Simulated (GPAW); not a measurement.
CdS (Hawleyite), treated twice.

It takes space group F-43m (No. 216, cubic). The conventional cell has a = 5.833 Å, b = 5.833 Å, c = 5.833 Å, α = 90.00°, β = 90.00°, γ = 90.00°. Cd has 4 S at 2.53 Å nearest. Nearest to S lie 4 Cd at 2.53 Å. Farther neighbours and most contacts between anions are not listed.

```xyz
2
Lattice="0.0000 2.9165 2.9165 2.9165 0.0000 2.9165 2.9165 2.9165 0.0000" Properties=species:S:1:pos:R:3 pbc="T T T"
Cd    0.0000    0.0000    0.0000
S     1.4582    1.4583    1.4582
```

The cell and positions come from the Crystallography Open Database and are kept as given unless a step says otherwise.

The first (GPAW, one-shot HSE06 on LDA, PAW, 6×6×6 mesh, static) moved the gap on the mesh from 0.85 eV to 2.06 eV.

Q: What gap does the second give (GPAW, G0W0 on LDA, PAW, 6×6×6 mesh, 272 bands, screening to 180 eV, Godby-Needs plasmon pole)?

1.92 eV, that is −0.15 eV from the first. The hybrid holds a fixed share of exchange, while G0W0 computes the screening of this system.

These stock PAW sets were not made for GW.

In the G0W0 run levels were corrected at 1 k point alone, so a gap called «on the mesh» is the least over those, and an edge elsewhere would be missed.

Measured cost of this study's runs, whether or not they are used above (GPAW, CdS, 2 atoms, cutoff 450 eV), all on 4 MPI ranks of Arm Neoverse V2, shared host:

| run | level | k-mesh | bands | screening cutoff | frequencies | wall time |
| --- | --- | --- | --- | --- | --- | --- |
| SCF | LDA | 8×8×8 | – | – | – | 4.3 s |
| states at fixed density | LDA | 6×6×6 | 595 | – | – | 10 s |
| G0W0 | LDA | 6×6×6 | 272 | 180 eV | plasmon pole | 4.8 min |
| hybrid levels | HSE06 on LDA | 6×6×6 | – | – | – | 3 s |

Each time is that of one step. Some steps read the files of earlier runs, which need not all be listed here.

[Paths, hosts, dates, memory and timing lines, banners, echoed tables and standing remarks are left out of the program output.]

[Logs are printed without paths, hosts, clocks, repeated set-up lines and the standing remarks that a program may print on its own settings, such as how far it seeks lower states.]

[Runs of the session that timed out or met a known fault of the program may be left out.]

[Hosts, paths, dates, database ids (printed as entryN), source tags and the programs' standing remarks are cut or masked in the printed files.]
